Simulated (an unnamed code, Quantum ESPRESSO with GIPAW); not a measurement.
# Ca(BH4)2: working out the 11B quadrupolar coupling

A plane-wave PAW calculation (PBEsol, the unnamed code) gives this electric field gradient, in 10²¹ V/m² and Cartesian axes, at one B site of Ca(BH4)2 (atom 3; BH4; site symmetry 2):

```
      0.1579       -0.0133        0.0000
     -0.0133       -0.1351        0.0000
      0.0000        0.0000       -0.0227
```

11B has spin 3/2, Q = 0.04059 barn and |γ|/2π = 13.6630 MHz/T. The cell is the I-42d form of a database entry, atoms relaxed, static and at 0 K. The PAW files were made for PBE.

**Task.** Find C_Q, η_Q and ν_Q, and the shift and width of the central transition under fast MAS at 9.4 T and 16.4 T.

1. The tensor is symmetric and traceless. Its eigenvalues, ordered by size, are V_xx = -0.0227, V_yy = -0.1357 and V_zz = 0.1585.

2. η_Q = (V_xx − V_yy)/V_zz = 0.713.

3. C_Q = eQV_zz/h. One unit of 10²¹ V/m² with one barn gives 24.18 MHz, so C_Q = 24.18 × 0.04059 × 0.1585 = 0.156 MHz. A spectrum shows its size, not its sign.

4. ν_Q = 3C_Q/[2I(2I−1)] = 0.078 MHz in size, and P_Q = |C_Q|√(1 + η²/3) = 0.168 MHz.

5. The resonances lie at ν0 = 128.43 and 224.07 MHz, so ν_Q/ν0 is 0.001 at most and second order holds. The centre of gravity moves by δ_Q = −(3/40)(P_Q/ν0)² F × 10⁶ ppm, with F = [I(I+1) − 3/4]/[I²(2I−1)²] = 0.3333: -0.0429 ppm at 9.4 T and -0.0141 ppm at 16.4 T.

6. Summing the second-order term over orientations gives a full width of 0.0984 ppm (0.013 kHz) and 0.0323 ppm (0.0072 kHz). In ppm both fall as 1/B²: (9.4/16.4)² = 0.329. The spinning rate must pass the static width for this shape to show cleanly.

Run time: 2.5 s on 4 threads of Intel Xeon Platinum 8488C (Sapphire Rapids), shared host (unnamed code, SCF and fields at the nuclei, PBEsol, CaB2H8, 22 atoms, k-mesh 4×4×4, cutoff 420 eV).

[Banner, clock, file and message-heading lines were taken out of the pw.x and gipaw.x logs.]

[Logs are printed without paths, hosts, clocks, repeated set-up lines and the standing remarks that a program may print on its own settings, such as how far it seeks lower states.]

[Hosts, paths, dates, database ids (printed as entryN), source tags and the programs' standing remarks are cut or masked in the printed files.]

[This study's Quantum ESPRESSO runs used a patched development version (8.0dev).]
